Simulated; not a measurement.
# Optical spectrum of Sn2SO (model structure), level by level

Aim: to see which settings the spectrum of Sn2SO (model structure) depends on, and what each costs. The structure is a model built here, which may or may not match a known phase. It was built so: 1 of the 2 S atoms of the cell replaced by O in the P-1 structure of SnS.

Method: DFT, PBE, plane-wave PAW, default files, scalar-relativistic, independent-particle optical response without local fields.

### Step 1. Starting point

It takes space group P1 (No. 1, triclinic). The conventional cell has a = 3.793 Å, b = 3.795 Å, c = 10.168 Å, α = 81.93°, β = 89.34°, γ = 89.99°. Nearest to Sn lie 1 O at 2.36 Å and 4 S at 2.69 to 2.72 Å. Sn has 1 S at 2.36 Å and 4 O at 2.69 to 2.72 Å nearest. Nearest to S lie 5 Sn at 2.36 to 2.72 Å. Nearest to O lie 5 Sn at 2.36 to 2.72 Å. 1 of the 2 S atoms of the cell replaced by O in the P-1 structure of SnS. Farther neighbours and most contacts between anions are not listed.

### Step 2. Relaxation

Spectra hang on bond lengths, so the cell is first brought to its minimum.

This step: DFT, PBE, plane-wave PAW, default files, scalar-relativistic, relaxation.

The input, input.yaml:

```yaml
crystal:
  lattice:
    - [3.79269186, 0.0, 0.0]
    - [0.00059044, 3.79504311, 0.0]
    - [0.11645248, 1.42677266, 10.06693218]
  atoms:
    - { symbol: Sn, position: [0.74229024, 0.69623983, 0.63437818] }
    - { symbol: Sn, position: [0.25770976, 0.30376017, 0.36562182] }
    - { symbol: S, position: [0.2469116, 0.2123543, 0.60038195] }
    - { symbol: O, position: [0.7530884, 0.7876457, 0.39961805] }
kpoints:
  mp_grid: { grid: [6, 6, 3] }
scf:
  occupations: { method: fermi_dirac, width: 0.05 }
hamiltonian:
  xc: pbe
  pseudopotentials: { kind: paw }
output:
  forces: true
  stress: true
relax:
  f_tol: 0.02
  max_steps: 50
  cell: {}
```

Launch:

```bash
$ dft run input.yaml --threads 4 --pin off --max-ram 8192MiB --backend cpu --events-out ev --progress --plain --runs-dir out
```

Numbers of over 12 decimals in the logs are rounded to 6 here.

The log of the run:

```text
Engine: dft, aarch64-unknown-linux-gnu
Pseudopotentials: kind: paw
Pseudopotential: Sn, paw, valence charge 14, recommended cutoff 420 eV (normal), Sn.paw
Pseudopotential: S, paw, valence charge 6, recommended cutoff 420 eV (normal), S.paw
Pseudopotential: O, paw, valence charge 6, recommended cutoff 420 eV (normal), O.paw
Functional definition: PBE
  parameter kappa = 0.804
[...]
cell:  # Å, volume = 95.6862 Å³
    - [4.626233, 0.00141216, -0.177070]
    - [0.00213324, 3.671010, 0.114751]
    - [-0.327418, 1.684652, 5.699486]
  atoms:
    - { symbol: Sn, position: [0.803079, 0.632661, 0.730913] }
    - { symbol: Sn, position: [0.390432, 0.383965, 0.236256] }
    - { symbol: S, position: [0.184884, 0.166029, 0.665534] }
    - { symbol: O, position: [0.621606, 0.817345, 0.367297] }
[key lines of the parts left out:]
SCF converged after 5 iterations
Free energy (F): -13518.492336 eV
Fermi energy:    7.296648 eV
P = ⅓ Tr σ = -0.0027 GPa (-0.027 kbar)
```

The job ended after 3 min (4 threads of Arm Neoverse V2, shared host; peak memory 0.5 GiB; 12 min of CPU time).

Relaxation path (22 of 44):

| step | energy less that of the first step (eV) | largest force component (eV/Å) | pressure (GPa) | volume (Å³) |
| --- | --- | --- | --- | --- |
| 1 | 0.0000 | 2.2977 | 2.03 | 144.90 |
| 3 | -0.3015 | 0.2417 | 0.04 | 149.06 |
| 5 | -0.4626 | 0.6335 | 0.53 | 156.47 |
| 7 | -0.7437 | 0.3182 | 0.29 | 160.46 |
| 9 | -0.7821 | 0.1752 | 0.08 | 159.77 |
| 11 | -0.8678 | 0.4568 | 0.76 | 150.34 |
| 13 | -0.8513 | 0.7631 | 1.25 | 151.55 |
| 15 | -0.9430 | 0.0541 | -0.03 | 149.03 |
| 17 | -0.9455 | 0.0018 | 0.00 | 146.45 |
| 19 | -0.9508 | 0.0355 | 0.02 | 139.89 |
| 21 | -0.9629 | 0.1067 | 0.16 | 126.48 |
| 24 | -0.9835 | 0.0220 | -0.10 | 114.86 |
| 26 | -1.0067 | 0.1921 | 0.39 | 104.69 |
| 28 | -1.0712 | 0.1622 | 0.58 | 93.54 |
| 30 | -1.0845 | 0.1954 | 0.40 | 93.02 |
| 32 | -1.0436 | 0.3211 | -1.36 | 100.20 |
| 34 | -1.0921 | 0.0044 | -0.01 | 93.12 |
| 36 | -1.1219 | 0.0214 | 0.17 | 93.43 |
| 38 | -1.1281 | 0.0112 | 0.11 | 94.62 |
| 40 | -1.1278 | 0.0062 | 0.01 | 95.09 |
| 42 | -1.1323 | 0.0055 | -0.01 | 95.56 |
| 44* | -1.1329 | 0.0022 | 0.00 | 95.69 |

Relaxation steps marked * repeat the geometry before them on a plane-wave basis chosen anew for their cell, so energy and pressure can jump there. Other such steps can lie between the rows shown. Relaxation steps 13, 23, 32 were tried and not accepted.

```
cell as run  before  after   change
      a (Å)   3.793  4.630  +22.1 %
      b (Å)   3.795  3.673   -3.2 %
      α (°)   81.93  71.77  -12.4 %
      β (°)   89.34  95.25   +6.6 %
      γ (°)   89.99  90.02   +0.0 %
```

The atoms that moved most (Å, along periodic axes as changes of fractional coordinates times the final cell, across vacuum about the mean position):

```
atom      dx      dy      dz  length
 Sn2   0.625   0.237  -0.209   0.701
  O4  -0.621   0.174   0.248   0.691
 Sn1   0.281  -0.231  -0.010   0.364
  S3  -0.285  -0.180  -0.028   0.338
```

The relaxed structure:

```xyz
4
Lattice="4.6262 0.0014 -0.1771 0.0021 3.6710 0.1148 -0.3274 1.6847 5.6995" Properties=species:S:1:pos:R:3
Sn    3.4773    3.5550    4.0962
Sn    1.7297    1.8081    1.3215
S     0.6378    1.7309    3.7795
O     2.7572    3.6201    2.0771
```

The relaxation ends with a largest force component of 0.0022 eV/Å.

### Step 3. Spectrum

The spectrum is a sum over vertical transitions between filled and empty bands at the fixed density, so many empty bands are needed.

This step: DFT, PBE, plane-wave PAW, default files, scalar-relativistic, independent-particle optical response without local fields.

The input, input.yaml:

```yaml
crystal:
  lattice:
    - [4.6262328853, 0.0014121613, -0.1770696163]
    - [0.0021332411, 3.671009829, 0.1147507698]
    - [-0.3274182925, 1.6846518557, 5.6994863623]
  atoms:
    - { symbol: Sn, position: [0.8030792672, 0.6326608605, 0.7309126766] }
    - { symbol: Sn, position: [0.3904315104, 0.3839654739, 0.2362556381] }
    - { symbol: S, position: [0.184883612, 0.1660287909, 0.6655342746] }
    - { symbol: O, position: [0.6216056104, 0.8173448747, 0.3672974108] }
kpoints:
  mp_grid: { grid: [5, 7, 4] }
scf:
  occupations: { method: fixed }
hamiltonian:
  xc: pbe
  pseudopotentials: { kind: paw }
output:
  optics:
    e_range: [0, 22]
    de: 0.05
    sigma: 0.1
    nscf_kmesh: { grid: [8, 10, 6] }
    bands: { spectra_wanted_up_to: 22 }
```

The log of the run:

```text
[...]
Crystal: 4 atoms, lattice volume = 95.686 Å³
Basis set: ecut = 420 eV, 1845 PW (Γ)
Bands: 24, of which v1, the nominal top of the filled ones, is band 20 counted from 1 (19 counted from 0)
[...]
k-points: 71 of 140 (time reversal used)
[...]
SCF 1 converged in 11 iterations: F = -13518.494916 eV  dr2 = 2.58e-12
[...]
SCF converged after 11 iterations
Free energy (F): -13518.494916 eV
[...]
Fermi energy:    6.643866 eV
[...]
(head of the table of spectra)
# eps_inf(xx yy zz) = 11.066005 9.467137 10.084444
# eps_inf_bands = all
# eps_inf_summed_bands(xx yy zz) = 11.000719 9.403662 10.019926
# eps_inf_completed(xx yy zz) = 11.066005 9.467137 10.084444
# k_sum = mesh_cells
# eps2_relative_error = 0.0010
# eps_inf_relative_error = 0.0037
# f_sum_n_eff(xx yy zz) = 27.853974 28.086436 27.907731 of n_electrons = 40.000000
# f_sum_n_eff_momentum_only(xx yy zz) = 20.502294 20.670922 20.541438
# n_bands = 70
# n_bands_set_by = photon_energy
# valid_up_to_ev = 30.085186
# evaluated_top_ev = 54.150000
# all_electron_strengths = true
# band_completion = completed
# lanczos_steps = 7
# wanted_up_to_ev = 22.000000
# change_inside_cells = 0.0005 (estimated)
```

It took 3.1 min on 4 threads; peak memory 3.5 GiB.

Numbers from this step:

| Quantity | Value |
| --- | --- |
| electronic dielectric constant ε∞, mean over x, y and z (by symmetry where fewer were run) | 10.21 |
| absorption onset, first axis (α over 10⁴ cm⁻¹, or the direct gap if that lies higher) | 1.330 eV |
| main peak of Im epsilon, first axis | 3.176 eV |
| centre of weight of the strongest loss peak in the window | 15.47 eV |
| photocurrent from vertical transitions in a film 500 nm thick on a perfect mirror (two passes), AM1.5G, no front reflection, all carriers collected | 35.53 mA/cm² |
| least direct gap on the mesh | 1.298 eV |
| bands summed | 70 |
| spectra valid up to | 30.09 eV |
| program's estimate of the k-sum error in Im epsilon | 0.1 % |
| electrons in the f-sum | 27.85 |

The Im ε by photon energy; read off at these points:

```csv
photon energy (eV),E ∥ x,E ∥ y,E ∥ z
0.50,0,0,0
1.00,3.3e-4,0.00232,0.00136
1.50,1.32,2.81,0.990
2.00,8.23,1.63,4.96
2.50,13.4,5.59,13.6
3.00,16.2,13.0,12.2
3.20,16.7,12.1,13.5
3.40,13.9,9.84,14.6
3.50,13.3,9.40,13.8
4.00,10.7,9.11,7.43
4.50,8.22,10.5,8.75
5.00,7.10,10.5,8.00
5.35,5.72,11.2,6.05
5.50,5.27,10.1,5.50
6.00,5.24,7.84,5.17
6.50,4.10,6.11,4.41
7.00,2.85,4.86,3.42
7.50,1.90,3.98,2.87
8.00,2.37,3.20,2.98
8.50,2.69,3.02,2.94
9.00,2.58,2.67,2.77
9.50,2.06,2.28,2.12
10.00,1.99,1.62,2.16
10.50,1.84,1.44,2.32
11.00,1.60,1.25,1.75
11.50,1.57,1.17,1.70
12.00,1.20,0.908,1.36
12.50,1.05,0.829,1.12
13.00,0.866,0.751,1.09
13.50,0.879,0.663,0.889
14.00,0.642,0.594,0.659
14.50,0.544,0.522,0.560
15.00,0.482,0.467,0.479
15.50,0.464,0.439,0.422
16.00,0.404,0.368,0.362
16.50,0.354,0.333,0.330
17.00,0.336,0.289,0.293
17.50,0.333,0.277,0.297
18.00,0.320,0.260,0.272
18.50,0.277,0.231,0.255
19.00,0.253,0.216,0.237
19.50,0.219,0.199,0.212
20.00,0.218,0.184,0.197
20.50,0.195,0.191,0.215
21.00,0.195,0.177,0.219
21.50,0.180,0.161,0.200
22.00,0.181,0.158,0.208
```

The Im ε (E ∥ x) has its highest peak at 3.2 eV. 

### Step 4. Sum at the mesh points, 7×9×6

Without k·p interpolation the sum runs over the mesh points alone, as most programs do it; it is cheaper and noisier.

input.yaml, as its differences from that of step 3:

```diff
@@ -22,3 +22,4 @@
     sigma: 0.1
-    nscf_kmesh: { grid: [8, 10, 6] }
+    nscf_kmesh: { grid: [7, 9, 6] }
+    kdotp_interpolation: "off"
     bands: { spectra_wanted_up_to: 22 }
```

The log of the run:

```text
[...]
Crystal: 4 atoms, lattice volume = 95.686 Å³
Basis set: ecut = 420 eV, 1845 PW (Γ)
Bands: 24, of which v1, the nominal top of the filled ones, is band 20 counted from 1 (19 counted from 0)
[...]
k-points: 71 of 140 (time reversal used)
[...]
SCF 1 converged in 11 iterations: F = -13518.494916 eV  dr2 = 2.58e-12
[...]
SCF converged after 11 iterations
Free energy (F): -13518.494916 eV
[...]
Fermi energy:    6.643866 eV
[...]
(head of the table of spectra)
# eps_inf(xx yy zz) = 11.077487 9.481141 10.081077
# eps_inf_bands = all
# eps_inf_summed_bands(xx yy zz) = 11.012166 9.417634 10.016552
# eps_inf_completed(xx yy zz) = 11.077487 9.481141 10.081077
# k_sum = mesh_points (output.optics.kdotp_interpolation: off)
# eps_inf_relative_error = 0.0028
# f_sum_n_eff(xx yy zz) = 27.858074 28.089947 27.907549 of n_electrons = 40.000000
# f_sum_n_eff_momentum_only(xx yy zz) = 20.505536 20.671431 20.540917
# n_bands = 70
# n_bands_set_by = photon_energy
# valid_up_to_ev = 30.429799
# evaluated_top_ev = 53.950000
# all_electron_strengths = true
# band_completion = completed
# lanczos_steps = 7
# wanted_up_to_ev = 22.000000
```

The job ended after 60 s (4 threads; peak memory 1.4 GiB).

Read-outs, printed or worked out from the files:

```
centre of weight of the strongest loss peak in the window : 15.43 eV
least direct gap on the mesh                              : 1.217 eV
spectra valid up to                                       : 30.43 eV
electrons in the f-sum                                    : 27.86
```

The sum runs over mesh points 0.20 Å⁻¹ apart with no interpolation, so peaks are partly noise of the mesh and static values carry its error.

The Im ε, E ∥ x has structure finer than the step of the table below, so its rows give means over 1 eV, whole bins alone (the curve runs from 0 to 22 eV). Peaks (eV: height): base run 3.2: 16.7; sum at the mesh points, 7×9×6 3.1: 20.7, 4.2: 11.3.

The runs together, line E ∥ x. Im ε, E ∥ x against photon energy; means over each step:

```csv
photon energy (eV),base run,"sum at the mesh points, 7×9×6"
1,0.211,0.165
2,7.69,8.08
3,15.0,14.7
4,10.8,10.9
5,6.85,6.88
6,5.13,5.00
7,2.91,2.98
8,2.32,2.33
9,2.41,2.42
10,2.03,2.01
11,1.61,1.60
12,1.23,1.25
13,0.896,0.878
14,0.662,0.695
15,0.496,0.465
16,0.402,0.420
17,0.338,0.334
18,0.315,0.313
19,0.245,0.245
20,0.212,0.212
21,0.193,0.194
```

ε∞ stays at 10.2, the least direct gap goes from 1.30 to 1.22 eV and the centre of weight of the strongest loss peak goes from 15.5 to 15.4 eV, in 33 % of the base run's time.

### Step 5. Norm-conserving files

Against step 3, at the same geometry, the potentials and the cutoff change.

Another family of potentials for the same physics.

This step: DFT, PBE, plane waves, norm-conserving files, scalar-relativistic, independent-particle optical response without local fields.

input.yaml, as its differences from that of step 4:

```diff
@@ -16,3 +16,3 @@
   xc: pbe
-  pseudopotentials: { kind: paw }
+  pseudopotentials: { kind: nc }
 output:
@@ -22,4 +22,3 @@
     sigma: 0.1
-    nscf_kmesh: { grid: [7, 9, 6] }
-    kdotp_interpolation: "off"
+    nscf_kmesh: { grid: [8, 10, 6] }
     bands: { spectra_wanted_up_to: 22 }
```

The cutoff isn't typed and follows the default for these files.

The log of the run:

```text
[...]
Crystal: 4 atoms, lattice volume = 95.686 Å³
Basis set: ecut = 1240 eV, 9471 PW (Γ)
Bands: 24, of which v1, the nominal top of the filled ones, is band 20 counted from 1 (19 counted from 0)
[...]
k-points: 71 of 140 (time reversal used)
[...]
SCF 1 converged in 10 iterations: F = -5180.157860 eV  dr2 = 1.78e-8
[...]
SCF converged after 10 iterations
Free energy (F): -5180.157860 eV
[...]
Fermi energy:    6.740839 eV
[...]
(head of the table of spectra)
# eps_inf(xx yy zz) = 11.043062 9.450124 10.064128
# eps_inf_bands = all
# eps_inf_summed_bands(xx yy zz) = 10.972300 9.381175 9.994149
# eps_inf_completed(xx yy zz) = 11.043062 9.450124 10.064128
# k_sum = mesh_cells
# eps2_relative_error = 0.0011
# eps_inf_relative_error = 0.0037
# f_sum_n_eff(xx yy zz) = 27.778300 28.008111 27.830749 of n_electrons = 40.000000
# f_sum_n_eff_momentum_only(xx yy zz) = 33.248408 33.595194 33.337261
# n_bands = 70
# n_bands_set_by = photon_energy
# valid_up_to_ev = 30.109540
# evaluated_top_ev = 54.150000
# band_completion = completed
# lanczos_steps = 12
# wanted_up_to_ev = 22.000000
# change_inside_cells = 0.0005 (estimated)
```

Wall time 17 min (4 threads); peak memory 6.1 GiB.

Numbers from this step:

| Quantity | Value |
| --- | --- |
| electronic dielectric constant ε∞, mean over x, y and z (by symmetry where fewer were run) | 10.19 |
| absorption onset, first axis (α over 10⁴ cm⁻¹, or the direct gap if that lies higher) | 1.335 eV |
| main peak of Im epsilon, first axis | 3.179 eV |
| centre of weight of the strongest loss peak in the window | 15.46 eV |
| photocurrent from vertical transitions in a film 500 nm thick on a perfect mirror (two passes), AM1.5G, no front reflection, all carriers collected | 35.44 mA/cm² |
| least direct gap on the mesh | 1.302 eV |
| spectra valid up to | 30.11 eV |
| program's estimate of the k-sum error in Im epsilon | 0.11 % |
| electrons in the f-sum | 27.78 |

The runs together, line E ∥ x. Im ε, E ∥ x against photon energy; read off at these points:

```csv
photon energy (eV),base run,norm-conserving files
1.0,3.3e-4,2.6e-4
2.0,8.23,8.13
3.0,16.2,16.2
3.2,16.7,16.7
4.0,10.7,10.7
5.0,7.10,7.13
6.0,5.24,5.24
7.0,2.85,2.85
8.0,2.37,2.37
9.0,2.58,2.59
10.0,1.99,2.00
11.0,1.60,1.61
12.0,1.20,1.21
13.0,0.866,0.871
14.0,0.642,0.645
15.0,0.482,0.485
16.0,0.404,0.407
17.0,0.336,0.339
18.0,0.320,0.322
19.0,0.253,0.255
20.0,0.218,0.219
21.0,0.195,0.196
22.0,0.181,0.181
```

ε∞ stays at 10.2, the least direct gap stays at 1.30 eV, the onset stays at 1.33 eV and the main peak stays at 3.18 eV, at 5.5 times the base run's time.

### Step 6. All-electron LAPW

An all-electron basis checks the pseudopotential approximation; it sums at mesh points, without interpolation.

This step: DFT, PBE, all-electron LAPW, scalar-relativistic, independent-particle optical response without local fields.

input.yaml, as its differences from that of step 5:

```diff
@@ -16,3 +16,3 @@
   xc: pbe
-  pseudopotentials: { kind: nc }
+  pseudopotentials: { kind: all_electron, lapw: {} }
 output:
```

The log of the run:

```text
[...]
Crystal: 4 atoms, lattice volume = 95.686 Å³
Basis set: ecut = 432.662161 eV, 1943 PW (Γ), exchange–correlation at level 2
Bands: 52, of which v1, the nominal top of the filled ones, is band 43 counted from 1 (42 counted from 0)
[...]
k-points: 71 of 140 (time reversal used)
[...]
SCF 1 converged in 15 iterations: F = -349090.501576 eV  dr2 = 2.52e-12
[...]
SCF converged after 15 iterations
Free energy (F): -349090.501576 eV
[...]
Fermi energy:    8.495403 eV
[...]
(head of the table of spectra)
# eps_inf(xx yy zz) = 11.006380 9.427929 10.025815
# eps_inf_bands = summed_not_served
# eps_inf_summed_bands(xx yy zz) = 11.006380 9.427929 10.025815
# eps_inf_relative_error = 0.0020
# f_sum_n_eff(xx yy zz) = 33.248494 33.489019 33.460158 of n_electrons = 86.000000
# n_bands = 102
# n_bands_set_by = photon_energy
# valid_up_to_ev = 34.373579
# evaluated_top_ev = 241.800000
```

Wall time 7.5 min (4 threads); peak memory 2.6 GiB; 30 min of CPU time.

Numbers from this step:

| Quantity | Value |
| --- | --- |
| electronic dielectric constant ε∞, mean over x, y and z (by symmetry where fewer were run) | 10.15 |
| centre of weight of the strongest loss peak in the window | 15.72 eV |
| least direct gap on the mesh | 1.300 eV |
| bands summed | 102 |
| spectra valid up to | 34.37 eV |
| electrons in the f-sum | 33.25 |

The sum runs over mesh points 0.19 Å⁻¹ apart with no interpolation, so peaks are partly noise of the mesh and static values carry its error.

The runs together, line E ∥ x. Table of Im ε, E ∥ x by photon energy; read off at these points:

```csv
photon energy (eV),base run,all-electron LAPW
1.0,3.3e-4,0
2.0,8.23,7.88
3.0,16.2,19.0
3.2,16.7,15.7
4.0,10.7,11.1
5.0,7.10,6.72
6.0,5.24,4.93
7.0,2.85,3.00
8.0,2.37,2.52
9.0,2.58,2.76
10.0,1.99,2.00
11.0,1.60,1.55
12.0,1.20,1.14
13.0,0.866,0.852
14.0,0.642,0.665
15.0,0.482,0.477
16.0,0.404,0.412
17.0,0.336,0.371
18.0,0.320,0.327
19.0,0.253,0.247
20.0,0.218,0.212
21.0,0.195,0.191
22.0,0.181,0.165
```

ε∞ stays at 10.2, the least direct gap stays at 1.30 eV and the centre of weight of the strongest loss peak goes from 15.5 to 15.7 eV, at 2.4 times the base run's time. This run lacks the estimate for the higher bands; the summed bands alone gave 10.1 in the other. Part of this change is the error of a sum at mesh points without interpolation, not the method.

(Continued in part 2 of 2.)

[Logs are printed without paths, hosts, clocks, repeated set-up lines and the standing remarks that a program may print on its own settings, such as how far it seeks lower states.]

[Hosts, paths, dates, database ids (printed as entryN), source tags and the programs' standing remarks are cut or masked in the printed files.]
